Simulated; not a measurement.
# λ, α²F and ρ(T) of ScGa3 (Pm-3m)

Question: is the lattice of ScGa3 (Pm-3m) stable, and if so, what are its coupling constant and resistivity?

Program: an electronic-structure code. Level of theory: DFT PBEsol, scalar-relativistic, plane waves, PAW. Results are calculated unless marked as measured.

Experimental background.

For ScGa3 (Ga-flux-grown single crystal, annealed), “Type-I superconductivity in ScGa3 and LuGa3 single crystals” (2012, arxiv:1205.6836) gives, by specific heat, linear fit of Cp/T vs T^2: Sommerfeld coefficient γ (normal-state electronic specific heat coefficient (H = 240 Oe), per …) 7.03 ± 0.08 mJ/(mol K²).

This is a report of a sequence of runs, with most program output left out.

### Step 1. Set-up

Symmetry: Pm-3m, No. 221, cubic system. Conventional cell: a = 4.095 Å, b = 4.095 Å, c = 4.095 Å, α = 90.00°, β = 90.00°, γ = 90.00°. Nearest to Sc lie 12 Ga at 2.90 Å. Nearest to Ga lie 4 Sc at 2.90 Å and 8 Ga at 2.90 Å. Farther neighbours are not listed.

### Step 2. Relaxing cell and atoms

Lattice constant and positions set the bands and the force constants, so the cell is relaxed first.

input.yaml reads:

```yaml
crystal:
  lattice:
    - [4.095, 0.0, 0.0]
    - [0.0, 4.095, 0.0]
    - [0.0, 0.0, 4.095]
  atoms:
    - { symbol: Sc, position: [0.0, 0.0, 0.0] }
    - { symbol: Ga, position: [0.0, 0.5, 0.5] }
    - { symbol: Ga, position: [0.5, 0.0, 0.5] }
    - { symbol: Ga, position: [0.5, 0.5, 0.0] }
kpoints:
  mp_grid: { grid: [8, 8, 8] }
hamiltonian:
  xc: pbesol
scf:
  occupations: { method: gaussian, width: 0.1 }
output:
  forces: true
  stress: true
  eigenvalues: true
  write_density: true
  write_potential: true
  elf: true
  volumetric_format: npy
relax:
  adjacent_minimum: "off"
  f_tol: 0.005
  max_steps: 80
  cell: { stress_tol: 0.05 }
```

Run with:

```console
dft run input.yaml --threads 8 --pin off --max-ram 16384MiB --backend cpu --events-out ev --progress --plain --runs-dir out
```

It took 3.8 s on 8 threads of Arm Neoverse V1, shared host; peak memory 0.41 GiB.

Step by step:

```csv
step,energy less that of the first step (eV),largest force component (eV/Å),pressure (GPa),volume (Å³)
1,0.0000,0.0000,-2.44,68.67
2,-0.0128,0.0000,1.39,65.45
3,-0.0172,0.0000,-0.05,66.58
4,-0.0172,0.0000,0.00,66.54
5*,-0.0166,0.0000,0.00,66.54
```

Relaxation steps marked * repeat the geometry before them on a plane-wave basis chosen anew for their cell, so energy and pressure can jump there.

The run keeps the 48 symmetry operations that it works with, so distortions that break them were not tested.

```csv
"conventional cell, symmetrised",before,after,change
a (Å),4.095,4.052,-1.0 %
b (Å),4.095,4.052,-1.0 %
c (Å),4.095,4.052,-1.0 %
volume (Å³/atom),17.17,16.63,-3.1 %
```

Final coordinates:

```cif
data_structure
_symmetry_space_group_name_H-M 'P 1'
_symmetry_Int_Tables_number 1
_cell_length_a 4.0522
_cell_length_b 4.0522
_cell_length_c 4.0522
_cell_angle_alpha 90.000
_cell_angle_beta 90.000
_cell_angle_gamma 90.000
_cell_volume 66.54
loop_
_atom_site_label
_atom_site_type_symbol
_atom_site_fract_x
_atom_site_fract_y
_atom_site_fract_z
_atom_site_occupancy
Sc1 Sc 0.00000 0.00000 0.00000 1
Ga2 Ga 0.00000 0.50000 0.50000 1
Ga3 Ga 0.50000 0.00000 0.50000 1
Ga4 Ga 0.50000 0.50000 0.00000 1
```

Numbers from this step:

* pressure: -7.55e-4 GPa
* volume per atom: 16.63 Å³
* metallic on mesh: yes
* gap on the k-mesh: 0 eV

ELF in the ac plane at fractional y = 0.000, with atoms of Sc and Ga within 0.2 Å of it. It is the smooth field of the valence electrons, not physical close to the nuclei.

Ten even steps from '0' (0.04) to '9' (0.72), each cell a mean:
```
48930234310596
99611355420289
64113555552125
10135444444200
11354321234521
23553200124543
34543102014554
34553100024553
12454311234532
00245433345310
43114554553113
98412455531169
68830244310498
06940133211694
```
Columns run along a (4.1 Å), rows up along c (4.1 Å). Atoms in or near the plane, at fractional coordinates: Sc at (0.00, 0.00), Ga at (0.50, 0.50).

Valence density in the ac plane at fractional y = 0.000, with atoms of Sc and Ga within 0.2 Å of it. It is the smooth field of the valence electrons, not physical close to the nuclei.

Values in e/Å³, 14 rows by 14 columns, each cell a mean:
```
 7  5  2  1  0  0  0  0  0  0  0  1  3  6
 4  3  1  0  0  0  0  0  0  0  0  0  2  3
 1  1  0  0  0  0  0  0  0  0  0  0  0  1
 0  0  0  0  0  0  0  0  0  0  0  0  0  0
 0  0  0  0  0  1  2  2  1  1  0  0  0  0
 0  0  0  0  1  2  9 14  5  1  0  0  0  0
 0  0  0  0  1  3 27 42 14  2  0  0  0  0
 0  0  0  0  1  3 17 27  9  2  0  0  0  0
 0  0  0  0  0  1  3  3  2  1  0  0  0  0
 0  0  0  0  0  0  1  1  1  0  0  0  0  0
 1  1  0  0  0  0  0  0  0  0  0  0  0  1
 3  2  1  0  0  0  0  0  0  0  0  0  1  2
 6  5  2  1  0  0  0  0  0  0  0  1  3  5
 7  6  3  1  0  0  0  0  0  0  0  1  4  7
```
Columns run along a (4.1 Å), rows up along c (4.1 Å). Atoms in or near the plane, at fractional coordinates: Sc at (0.00, 0.00), Ga at (0.50, 0.50).

Electrostatic potential energy in the ac plane at fractional y = 0.000, with atoms of Sc and Ga within 0.2 Å of it. With pseudopotentials it is smooth inside the atoms' cores, unlike the true potential.

Values in eV, 14 rows by 14 columns, each cell a mean:
```
-47 -44 -18  -2   9  12  14  14  14  12   6  -5 -29 -45
-35 -26  -8   3  10  12  14  14  13  12   8   0 -15 -29
 -7  -4   3   8  11  11  10  10  11  11  10   7   0  -5
  5   6   9  10  10   7   2   1   4   8  10  10   8   6
 12  12  12  11   4  -5 -10 -10  -9  -2   8  11  12  12
 14  14  13  10  -2 -10 -11 -11 -11  -9   4  11  13  14
 14  14  13   9  -5 -11 -11 -10 -11 -10   1  10  14  14
 14  14  13   9  -4 -11 -11 -11 -11 -10   2  10  14  14
 12  13  12  10   3  -7 -11 -11 -10  -5   7  11  12  12
  9   9  11  11   8   3  -4  -5  -2   4  10  11  10   9
 -3  -1   5   9  11  10   9   9  10  11  10   8   3  -2
-22 -16  -3   5  11  12  13  13  13  12   9   3  -8 -18
-47 -41 -16  -1   9  13  14  14  14  12   6  -4 -26 -44
-47 -47 -22  -3   9  12  14  14  14  12   5  -7 -35 -47
```
Columns run along a (4.1 Å; values clipped at the 3rd and 97th percentile), rows up along c (4.1 Å). Atoms in or near the plane, at fractional coordinates: Sc at (0.00, 0.00), Ga at (0.50, 0.50).

The largest force is now zero by symmetry and the largest stress component 7.6e-4 GPa, small enough for phonons.

### Step 3. Lattice stability: q 2×2×2, k 4×4×4

Couplings are defined for a stable lattice alone, so phonons come first.

input.yaml reads:

```yaml
crystal:
  lattice:
    - [4.0522004137, 0.0, 0.0]
    - [0.0, 4.0522004137, 0.0]
    - [0.0, 0.0, 4.0522004137]
  atoms:
    - { symbol: Sc, position: [0.0, 0.0, 0.0] }
    - { symbol: Ga, position: [0.0, 0.5, 0.5] }
    - { symbol: Ga, position: [0.5, 0.0, 0.5] }
    - { symbol: Ga, position: [0.5, 0.5, 0.0] }
kpoints:
  mp_grid: { grid: [4, 4, 4] }
hamiltonian:
  xc: pbesol
scf:
  occupations: { method: methfessel_paxton, width: 0.2 }
output:
  eigenvalues: true
phonons:
  method: dfpt
  qmesh: [2, 2, 2]
  temperatures: { t_max: 1000, t_step: 50 }
  qpath:
    path:
      - [[0.0, 0.0, 0.0], [0.0, 0.5, 0.0], [0.5, 0.5, 0.0], [0.0, 0.0, 0.0], [0.5, 0.5, 0.5], [0.0, 0.5, 0.0]]
      - [[0.5, 0.5, 0.5], [0.5, 0.5, 0.0]]
    npoints: 10
```

The job ended after 20 s (8 threads; peak memory 1 GiB; 2.3 min of CPU time).

This step gave:

```
zero point energy                                                              : 0.1065 eV/cell
share of imaginary modes in the plain interpolation between solved wavevectors : 6.00e-4
highest frequency, solved or plainly interpolated                              : 256.7 cm⁻¹
Debye temperature (second moment)                                              : 287 K
```

Solved on the 2×2×2 mesh alone; all other wavevectors are interpolated. The phonon branches at the labelled points (cm⁻¹):

```
    point  branch 1  branch 2  branch 3  branch 4  branch 9  branch 10  branch 11  branch 12
        Γ         0         0         0       132       139        257        257        257
  halfway        51        51        66       125       146        225        246        246
        X        90        90       101       101       157        166        233        233
  halfway        86        90       101       103       170        209        217        234
        M        70        74       113       113       195        197        234        234
  halfway        35        69        97       120       154        222        233        236
        Γ         0         0         0       132       139        257        257        257
  halfway        62        62       110       112       165        203        239        239
        R        27        27       111       111       129        252        252        252
  halfway        82        84       100       102       159        220        227        243
        X        90        90       101       101       157        166        233        233
jump to R        27        27       111       111       129        252        252        252
  halfway        56        65       109       109       143        236        242        242
        M        70        74       113       113       195        197        234        234
```

Lowest modes at the softest wavevector of the mesh. The modes at q = (0.500, 0.500, 0.500) (shares of kinetic energy by element, %):

| mode | frequency (cm⁻¹) | Sc % | Ga % |
| --- | --- | --- | --- |
| 1 | 26.7 | 0 | 100 |
| 2 | 26.7 | 0 | 100 |
| 3 | 111.2 | 35 | 65 |
| 4 | 111.2 | 35 | 65 |
| 5 | 111.2 | 35 | 65 |
| 6 | 123.9 | 0 | 100 |

Displacements in mode 2 (26.7 cm⁻¹), the largest set to 1, in the home cell:
```
Sc1  0.00  0.00  0.00
Ga2  0.10  0.00  0.00
Ga3  0.00  0.90  0.00
Ga4  0.00  0.00 -1.00
```

Displacements in mode 6 (123.9 cm⁻¹), the largest set to 1, in the home cell:
```
Sc1  0.00  0.00  0.00
Ga2 -1.00  0.00  0.00
Ga3  0.00 -1.00  0.00
Ga4  0.00  0.00 -1.00
```

Among the solved wavevectors the lowest mode, translations apart, is 26.7 cm⁻¹, so these are real on this k mesh.

### Step 4. Electron–phonon run: q 2×2×2, k 4×4×4, scattering 8×8×8

The cheapest meshes give a first estimate and the cost of a run.

Edit input.yaml of step 3 so:

```diff
@@ -27 +27,6 @@
     npoints: 10
+  electrical_resistivity:
+    mesh: [8, 8, 8]
+    temperatures: [20.0, 50.0, 80.0, 100.0, 150.0, 200.0, 273.0, 300.0, 400.0, 500.0, 600.0, 800.0]
+  superconductivity: { mesh: [8, 8, 8], eliashberg_equations: false }
+  electron_occupations: "off"
```

Wall time 26 s (8 threads); peak memory 0.97 GiB.

The run ended with an error.

The program's message: “electrical resistivity: the mode of lowest frequency at the wavevector [0.0000, 0.1250, 0.1250] is imaginary, -5.64 cm⁻¹ (written negative): every mode at the wavevectors of the force constants' own s …”

The run stops because a mode is imaginary on the scattering mesh, where no scattering rate is defined; denser k meshes, other smearings and, between solved wavevectors, finer q meshes show whether the instability is real.

### Step 5. Resistivity: q 2×2×2, k 6×6×6, scattering 8×8×8

The next rung changes the k mesh of the density and its response.

Edit input.yaml of step 4 so:

```diff
@@ -11,3 +11,3 @@
 kpoints:
-  mp_grid: { grid: [4, 4, 4] }
+  mp_grid: { grid: [6, 6, 6] }
 hamiltonian:
@@ -30,3 +30,2 @@
     temperatures: [20.0, 50.0, 80.0, 100.0, 150.0, 200.0, 273.0, 300.0, 400.0, 500.0, 600.0, 800.0]
-  superconductivity: { mesh: [8, 8, 8], eliashberg_equations: false }
-  electron_occupations: "off"
+  superconductivity: { mesh: [8, 8, 8] }
```

Run time: 1.8 min. Hardware: 8 threads; peak memory 2.5 GiB; 13 min of CPU time.

This step gave:

| Property | Result |
| --- | --- |
| zero point energy | 0.1147 eV/cell |
| share of imaginary modes in the plain interpolation between solved wavevectors | 0 |
| highest frequency, solved or plainly interpolated | 255 cm⁻¹ |
| Debye temperature (second moment) | 304 K |
| resistivity at 300 K | 13.19 μΩ cm |
| coupling constant λ | 0.4563 |
| density of states at the Fermi level | 0.8042 states/eV a spin and cell |
| log mean phonon energy ħω_log | 17.06 meV |
| transport coupling constant λ_tr | 0.459, 0.459, 0.459 (xx, yy, zz) |
| Drude plasma energy | 6.755, 6.755, 6.755 eV (xx, yy, zz) |
| resistivity times mean free path | 10.21, 10.21, 10.21 × 10⁻¹⁶ Ω m² (xx, yy, zz) |
| second-moment phonon energy ħω₂ | 20.16 meV |

Resistivity, by row:

```csv
T (K),ρ_xx (μΩ cm),ρ_yy,ρ_zz,"ρ by Ziman's lowest order, mean","ρ by relaxation times, mean",within 2 % of the coarser mesh
20,0.01931,0.01931,0.01931,0.03258,0.0219,no
50,0.5619,0.5619,0.5619,0.7013,0.5681,no
80,1.865,1.865,1.865,2.08,1.862,no
100,2.918,2.918,2.918,3.155,2.911,no
150,5.638,5.638,5.638,5.948,5.632,no
200,8.269,8.269,8.269,8.687,8.268,no
273,11.9,11.9,11.9,12.5,11.9,no
300,13.19,13.19,13.19,13.86,13.19,no
400,17.74,17.74,17.74,18.69,17.74,no
500,22.04,22.04,22.04,23.27,22.05,no
600,26.2,26.2,26.2,27.68,26.2,no
800,34.3,34.3,34.3,36.21,34.28,no
```

The run reports squared frequencies that differ by up to 26 % between the solve mesh and the fine mesh. By its own test the run is not converged in the mesh. λ = 0.456 and 13.2 μΩ cm at 300 K. The run's own test puts 29 % between its two finest meshes on the component of the resistivity at 300 K that moves most, so it is not converged. By the run's own test λ moves by 29 % between its two finest scattering meshes.

(Continued in part 2 of 2.)

[Logs are printed without paths, hosts, clocks, repeated set-up lines and the standing remarks that a program may print on its own settings, such as how far it seeks lower states.]

[Hosts, paths, dates, database ids (printed as entryN), source tags and the programs' standing remarks are cut or masked in the printed files.]
